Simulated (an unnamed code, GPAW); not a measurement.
## Accuracy in the optics of MnAgCl3 (model structure)

Settings are changed, step by step, from a base run on MnAgCl3 (model structure). The cell was made here by substitution or stacking, whether or not such a phase is known. It was built so: All F replaced by Cl and Zn replaced by Mn in the Pm-3m structure of ZnAgF3. The cell is first relaxed with the unnamed code.

Method: DFT, PBE, plane-wave PAW (GPAW data sets), scalar-relativistic, RPA, optical limit, in GPAW 26.7.0.

Most raw output is cut from this account.

**1. The structure**

Symmetry: Pm-3m, No. 221, cubic system. The conventional cell has a = 5.105 Å, b = 5.105 Å, c = 5.105 Å, α = 90.00°, β = 90.00°, γ = 90.00°. Ag has 12 Cl at 3.61 Å nearest. Nearest to Mn lie 6 Cl at 2.55 Å. Nearest to Cl lie 2 Mn at 2.55 Å. All F replaced by Cl and Zn replaced by Mn in the Pm-3m structure of ZnAgF3. Farther neighbours and most contacts between anions are not listed.

Coordinates:

```cif
data_structure
_symmetry_space_group_name_H-M 'P 1'
_symmetry_Int_Tables_number 1
_cell_length_a 5.1050
_cell_length_b 5.1050
_cell_length_c 5.1050
_cell_angle_alpha 90.000
_cell_angle_beta 90.000
_cell_angle_gamma 90.000
_cell_volume 133.04
loop_
_atom_site_label
_atom_site_type_symbol
_atom_site_fract_x
_atom_site_fract_y
_atom_site_fract_z
_atom_site_occupancy
Ag1 Ag 0.00000 0.00000 0.00000 1
Mn2 Mn 0.50000 0.50000 0.50000 1
Cl3 Cl 0.50000 0.00000 0.50000 1
Cl4 Cl 0.00000 0.50000 0.50000 1
Cl5 Cl 0.50000 0.50000 0.00000 1
```

**2. Relaxation**

Spectra hang on bond lengths, so the cell is first brought to its minimum.

This step: DFT, PBE, plane-wave PAW, default files, scalar-relativistic, relaxation (unnamed code).

File input.yaml:

```yaml
crystal:
  lattice:
    - [5.1049589, 0.0, 0.0]
    - [0.0, 5.1049589, 0.0]
    - [0.0, 0.0, 5.1049589]
  atoms:
    - { symbol: Ag, position: [0.0, 0.0, 0.0] }
    - { symbol: Mn, position: [0.5, 0.5, 0.5], spin: 4.0 }
    - { symbol: Cl, position: [0.5, 0.0, 0.5] }
    - { symbol: Cl, position: [0.0, 0.5, 0.5] }
    - { symbol: Cl, position: [0.5, 0.5, 0.0] }
magnetization:
  spin_polarized: true
kpoints:
  mp_grid: { grid: [5, 5, 5] }
scf:
  occupations: { method: fermi_dirac, width: 0.05 }
hamiltonian:
  xc: pbe
output:
  forces: true
  stress: true
  write_density: true
  write_potential: true
  elf: true
  volumetric_format: npy
relax:
  f_tol: 0.02
  max_steps: 50
  cell: {}
```

Command:

```bash
> dft run input.yaml --threads 1 --pin off --max-ram 4096MiB --backend cpu --events-out ev --progress --plain --runs-dir out
```

It took 36 s on 1 thread of Arm Neoverse V1, shared host; peak memory 0.44 GiB.

Relaxation path:

```tsv
step	energy less that of the first step (eV)	largest force component (eV/Å)	pressure (GPa)	volume (Å³)
1	0.0000	0.0000	-2.59	133.04
2	-0.0831	0.0000	-1.09	126.06
3	-0.0976	0.0000	0.18	121.44
4	-0.0978	0.0000	-0.01	122.07
5*	-0.0957	0.0000	0.00	122.07
```

Relaxation steps marked * repeat the geometry before them on a plane-wave basis chosen anew for their cell, so energy and pressure can jump there.

Forces are held to the 48 operations that the run works with; a distortion that breaks them can't arise in this run.

```tsv
conventional cell, symmetrised	before	after	change
a (Å)	5.105	4.961	-2.8 %
b (Å)	5.105	4.961	-2.8 %
c (Å)	5.105	4.961	-2.8 %
volume (Å³/atom)	26.61	24.41	-8.2 %
```

The relaxed structure:

```xyz
5
Lattice="4.9606 0.0000 0.0000 0.0000 4.9606 0.0000 0.0000 0.0000 4.9606" Properties=species:S:1:pos:R:3 pbc="T T T"
Ag    0.0000    0.0000    0.0000
Mn    2.4803    2.4803    2.4803
Cl    2.4803    0.0000    2.4803
Cl    0.0000    2.4803    2.4803
Cl    2.4803    2.4803    0.0000
```

The relaxation ends with a pressure of 0.00 GPa.

**3. Ground state**

The self-consistent density comes first; it also tells whether there is a gap, which decides the occupations and the need for a Drude term.

This step: DFT, PBE, plane-wave PAW (GPAW data sets), scalar-relativistic, ground state (GPAW 26.7.0).

File gs.py:

```python
from ase import Atoms
from ase.dft.bandgap import bandgap
from gpaw import GPAW, PW, FermiDirac

atoms = Atoms(['Ag', 'Mn', 'Cl', 'Cl', 'Cl'],
              cell=[[4.96061563, 0.00000000, 0.00000000],
                    [0.00000000, 4.96061563, 0.00000000],
                    [0.00000000, 0.00000000, 4.96061563]],
              scaled_positions=[[1.00000000, 0.00000000, 0.00000000],
                                [0.50000000, 0.50000000, 0.50000000],
                                [0.50000000, 1.00000000, 0.50000000],
                                [0.00000000, 0.50000000, 0.50000000],
                                [0.50000000, 0.50000000, 0.00000000]],
              pbc=[True, True, True])
atoms.set_initial_magnetic_moments([0.0, 4.0, 0.0, 0.0, 0.0])
atoms.calc = GPAW(mode=PW(400), xc='PBE', kpts={'size': (5, 5, 5), 'gamma': True},
                  occupations=FermiDirac(0.05), maxiter=150, txt='gs.txt')
print('energy (eV)', atoms.get_potential_energy())
print('Fermi level (eV)', atoms.calc.get_fermi_level())
print('valence electrons', atoms.calc.get_number_of_electrons())
print('gap (eV)', bandgap(atoms.calc, output=None)[0])
print('direct gap (eV)', bandgap(atoms.calc, direct=True, output=None)[0])
print('moments', atoms.get_magnetic_moments().round(3).tolist())
atoms.calc.write('gs.gpw')
```

Command:

```bash
> OMP_NUM_THREADS=1 python gs.py
```

This step gave:

| Item | Value |
| --- | --- |
| energy | -20.63 eV |
| Fermi energy | 3.554 eV |
| electrons | 53 |
| site moments | 0.006, 4.327, 0.046, 0.046, 0.046 μB |

There are states at the Fermi level within the smearing, so the occupations stay smeared and the carriers get a Drude term.

**4. Bands for the response**

At the fixed density, many empty bands are solved on the mesh of the response, since the spectrum sums over them.

This step: DFT, PBE, plane-wave PAW (GPAW data sets), scalar-relativistic, bands at fixed density (GPAW 26.7.0).

File nscf.py:

```python
from ase.dft.bandgap import bandgap
from gpaw import GPAW, FermiDirac

calc = GPAW('gs.gpw').fixed_density(kpts={'size': (8, 8, 8), 'gamma': True}, nbands=73, convergence={'bands': 67},
                                    occupations=FermiDirac(0.05), txt='nscf.txt')
print('gap (eV)', bandgap(calc, output=None)[0])
print('direct gap (eV)', bandgap(calc, direct=True, output=None)[0])
print('top band over the Fermi level (eV)', min(calc.get_eigenvalues(kpt=k)[66] for k in range(len(calc.get_ibz_k_points()))) - calc.get_fermi_level())
calc.write('full.gpw', mode='all')
```

Command:

```bash
> OMP_NUM_THREADS=1 python nscf.py
```

**5. Dielectric function, RPA**

Transitions between filled and empty bands, summed over the zone, give the optical response, so mesh, band count and broadening shape it.

The induced potential is part of this response.

This step: DFT, PBE, plane-wave PAW (GPAW data sets), scalar-relativistic, RPA, optical limit (GPAW 26.7.0).

File df.py:

```python
from gpaw.response.df import DielectricFunction

df = DielectricFunction('full.gpw', frequencies={'type': 'nonlinear', 'domega0': 0.03, 'omega2': 8},
                        ecut=30,
                        eta=0.1,
                        nbands=67,
                        rate=0.05,
                        txt='df.txt')
for direction in ['x']:
    df.get_dielectric_function(xc='RPA', direction=direction, filename=f'df_{direction}.csv')
```

Command:

```bash
> OMP_NUM_THREADS=1 python df.py
```

The Im ε, E ∥ x has structure finer than the step of the table below, so its rows give means over 0.5 eV, whole bins alone (the curve runs from 0.305 to 21.3 eV). Peaks (eV: height): 4.24: 3.22, 4.70: 3.13, 5.37: 3.53, 6.87: 3.26, 10.52: 2.23, 11.94: 1.99.

Sum at mesh points, not converged in k. Im ε, E ∥ x against photon energy; means over each step:

photon energy (eV), Im ε, E ∥ x and a bar:
```
      1.0        0.5 ####
      1.5        0.2 
      2.0        0.3 #
      2.5        0.5 ###
      3.0        1.4 ############
      3.5        1.9 #################
      4.0        2.7 ##########################
      4.5        2.9 ############################
      5.0        2.8 ###########################
      5.5        2.9 ############################
      6.0        2.0 ##################
      6.5        2.7 ##########################
      7.0        3.1 ##############################
      7.5        2.9 ###########################
      8.0        2.5 ########################
      8.5        2.6 #########################
      9.0        2.0 ###################
      9.5        1.8 #################
     10.0        2.0 ##################
     10.5        2.1 ###################
     11.0        1.6 ###############
     11.5        1.7 ###############
     12.0        1.8 #################
     12.5        1.7 ###############
     13.0        1.5 #############
     13.5        1.3 ###########
     14.0        1.1 ##########
     14.5        1.1 ##########
     15.0        1.1 ##########
     15.5        1.1 ##########
     16.0        1.1 ##########
     16.5        1.0 ########
     17.0        0.9 #######
     17.5        0.9 #######
     18.0        0.9 #######
     18.5        0.8 ######
     19.0        0.7 ######
     19.5        0.7 #####
     20.0        0.6 #####
     20.5        0.6 ####
     21.0        0.6 ####
```

**6. Carrier damping, 0.4 eV**

The carriers' scattering rate is a typed number in the Drude term.

df.py: that of step 5 with these lines changed.

```diff
@@ -6,3 +6,3 @@
                         nbands=67,
-                        rate=0.05,
+                        rate=0.4,
                         txt='df.txt')
```

Command:

```bash
> OMP_NUM_THREADS=1 python df.py
```

The runs together. The Im ε by photon energy; read off at these points:

```tsv
photon energy (eV)	base run	carrier damping, 0.4 eV
0.50	3.12	-
1.00	0.524	-
1.50	0.178	0.727
2.00	0.272	0.520
2.50	0.510	0.641
3.00	1.27	1.34
3.50	1.83	1.88
4.00	2.72	2.75
4.24	3.22	3.25
4.50	2.71	2.73
4.70	3.13	3.15
5.00	2.81	2.82
5.37	3.53	3.54
5.50	3.08	3.09
6.00	1.89	1.90
6.50	2.97	2.98
6.87	3.24	3.25
7.00	3.10	3.11
7.50	2.83	2.83
8.00	2.48	2.48
8.50	2.76	2.76
9.00	1.94	1.94
9.50	1.82	1.82
10.00	1.97	1.97
10.50	2.22	2.22
11.00	1.63	1.63
11.50	1.69	1.69
12.00	1.95	1.96
12.50	1.70	1.70
13.00	1.52	1.52
13.50	1.25	1.25
14.00	1.14	1.14
14.50	1.12	1.12
15.00	1.10	1.10
15.50	1.14	1.14
16.00	1.13	1.13
16.50	0.934	0.934
17.00	0.879	0.879
17.50	0.908	0.908
18.00	0.850	0.851
18.50	0.793	0.793
19.00	0.752	0.752
19.50	0.662	0.662
20.00	0.630	0.630
20.50	0.607	0.607
21.00	0.561	0.561
```

**7. A changed input**

In this try the input is made faulty on purpose, to show what that does.

File df.py:

```python
from gpaw.response.df import DielectricFunction

df = DielectricFunction('full.gpw', frequencies={'type': 'nonlinear', 'domega0': 0.03, 'omega2': 8},
                        ecut=1,
                        eta=0.1,
                        nbands=67,
                        rate=0.05,
                        txt='df.txt')
for direction in ['x']:
    df.get_dielectric_function(xc='RPA', direction=direction, filename=f'df_{direction}.csv')
```

Command:

```bash
> OMP_NUM_THREADS=1 python df.py
```

The run finished. A setting was moved off its sound value on purpose, so it serves as a test and not as the result.

The fault put into the input: a local-field cutoff so low that hardly any G vector is left.

The base run's input doesn't have this fault.

The Im ε has structure finer than the step of the table below, so its rows give means over 0.5 eV, whole bins alone (the curve runs from 0.305 to 21.3 eV). Peaks (eV: height): sound run 4.24: 3.22, 4.70: 3.13, 5.37: 3.53, 6.87: 3.26, 10.52: 2.23, 11.94: 1.99; this run 4.20: 3.71, 5.37: 3.87, 6.87: 3.64, 8.45: 3.74, 10.45: 3.36, 14.31: 2.41.

The runs together. Im ε against photon energy; means over each step:

```tsv
photon energy (eV)	sound run	this run
1.0	0.546	0.549
1.5	0.197	0.202
2.0	0.260	0.265
2.5	0.524	0.565
3.0	1.38	1.47
3.5	1.89	2.04
4.0	2.67	3.11
4.5	2.93	3.20
5.0	2.78	3.04
5.5	2.93	3.14
6.0	1.96	2.15
6.5	2.70	3.00
7.0	3.11	3.48
7.5	2.86	3.31
8.0	2.53	3.22
8.5	2.63	3.48
9.0	2.01	2.56
9.5	1.83	2.41
10.0	1.98	2.68
10.5	2.07	3.08
11.0	1.65	2.55
11.5	1.67	2.71
12.0	1.84	2.49
12.5	1.69	2.08
13.0	1.49	1.86
13.5	1.25	1.82
14.0	1.14	2.24
14.5	1.13	2.31
15.0	1.12	2.00
15.5	1.14	1.48
16.0	1.13	1.20
16.5	0.965	1.08
17.0	0.902	0.997
17.5	0.897	0.750
18.0	0.851	0.626
18.5	0.799	0.588
19.0	0.749	0.527
19.5	0.676	0.505
20.0	0.637	0.482
20.5	0.599	0.478
21.0	0.557	0.487
```

**8. Coarser mesh, 4×4×4**

A change of the response mesh tests the sum over the zone.

This step: DFT, PBE, plane-wave PAW (GPAW data sets), scalar-relativistic, bands at fixed density (GPAW 26.7.0).

nscf.py: that of step 4 with these lines changed.

```diff
@@ -3,3 +3,3 @@
 
-calc = GPAW('gs.gpw').fixed_density(kpts={'size': (8, 8, 8), 'gamma': True}, nbands=73, convergence={'bands': 67},
+calc = GPAW('gs.gpw').fixed_density(kpts={'size': (4, 4, 4), 'gamma': True}, nbands=73, convergence={'bands': 67},
                                     occupations=FermiDirac(0.05), txt='nscf.txt')
```

Command:

```bash
> OMP_NUM_THREADS=1 python nscf.py
```

**9. Dielectric function on the coarser mesh, 4×4×4**

This step: DFT, PBE, plane-wave PAW (GPAW data sets), scalar-relativistic, RPA, optical limit (GPAW 26.7.0).

df.py: that of step 7 with these lines changed.

```diff
@@ -3,3 +3,3 @@
 df = DielectricFunction('full.gpw', frequencies={'type': 'nonlinear', 'domega0': 0.03, 'omega2': 8},
-                        ecut=1,
+                        ecut=30,
                         eta=0.1,
```

Command:

```bash
> OMP_NUM_THREADS=1 python df.py
```

The sum runs over mesh points 0.32 Å⁻¹ apart with no interpolation, so peaks are partly noise of the mesh, and the Drude plasma energy, a sum over the Fermi surface, isn't converged.

The Im ε has structure finer than the step of the table below, so its rows give means over 0.5 eV, whole bins alone (the curve runs from 0.305 to 21.3 eV). Peaks (eV: height): base run 4.24: 3.22, 4.70: 3.13, 5.37: 3.53, 6.87: 3.26, 10.52: 2.23, 11.94: 1.99; dielectric function on the coarser mesh, 4×4×4 4.24: 3.57, 4.65: 3.45, 5.03: 3.00, 6.44: 2.76, 6.87: 3.35, 7.38: 3.55, 8.58: 2.69.

The runs together. Table of Im ε by photon energy; means over each step:

```tsv
photon energy (eV)	base run	dielectric function on the coarser mesh, 4×4×4
1.0	0.546	0.0323
1.5	0.197	0.0576
2.0	0.260	0.169
2.5	0.524	0.484
3.0	1.38	1.55
3.5	1.89	1.98
4.0	2.67	2.52
4.5	2.93	3.23
5.0	2.78	2.51
5.5	2.93	2.32
6.0	1.96	1.97
6.5	2.70	2.34
7.0	3.11	3.02
7.5	2.86	3.26
8.0	2.53	2.59
8.5	2.63	2.51
9.0	2.01	1.95
9.5	1.83	1.73
10.0	1.98	2.01
10.5	2.07	1.99
11.0	1.65	1.66
11.5	1.67	1.64
12.0	1.84	1.86
12.5	1.69	1.80
13.0	1.49	1.37
13.5	1.25	1.26
14.0	1.14	1.22
14.5	1.13	1.10
15.0	1.12	1.00
15.5	1.14	1.18
16.0	1.13	1.17
16.5	0.965	0.983
17.0	0.902	0.835
17.5	0.897	0.917
18.0	0.851	0.897
18.5	0.799	0.709
19.0	0.749	0.793
19.5	0.676	0.761
20.0	0.637	0.575
20.5	0.599	0.544
21.0	0.557	0.549
```

**10. Summary of results**

**Reading.** The carriers' damping of 0.05 eV is typed, not computed; it shapes the response at the lowest energies. The magnetic state comes from one start and need not be the lowest. The curves end at 21 eV, about where the summed bands run out. In this version of GPAW the matrix elements of the optical limit are incomplete, which can lower ε − 1 by up to a tenth where first-row anions or d states rule, and shift it by more in d metals. GPAW's carrier term has the form −ωp²/(ω + i·rate)², which damps like twice the rate and fails at low energy, so the curves leave the lowest energies out. In the base run the sum runs over mesh points 0.16 Å⁻¹ apart with no interpolation, so peaks are partly noise of the mesh, and the Drude plasma energy, a sum over the Fermi surface, isn't converged.

[Machine, clock and banner lines and Python warnings are left out of the logs.]

[Logs are printed without paths, hosts, clocks, repeated set-up lines and the standing remarks that a program may print on its own settings, such as how far it seeks lower states.]

[Hosts, paths, dates, database ids (printed as entryN), source tags and the programs' standing remarks are cut or masked in the printed files.]
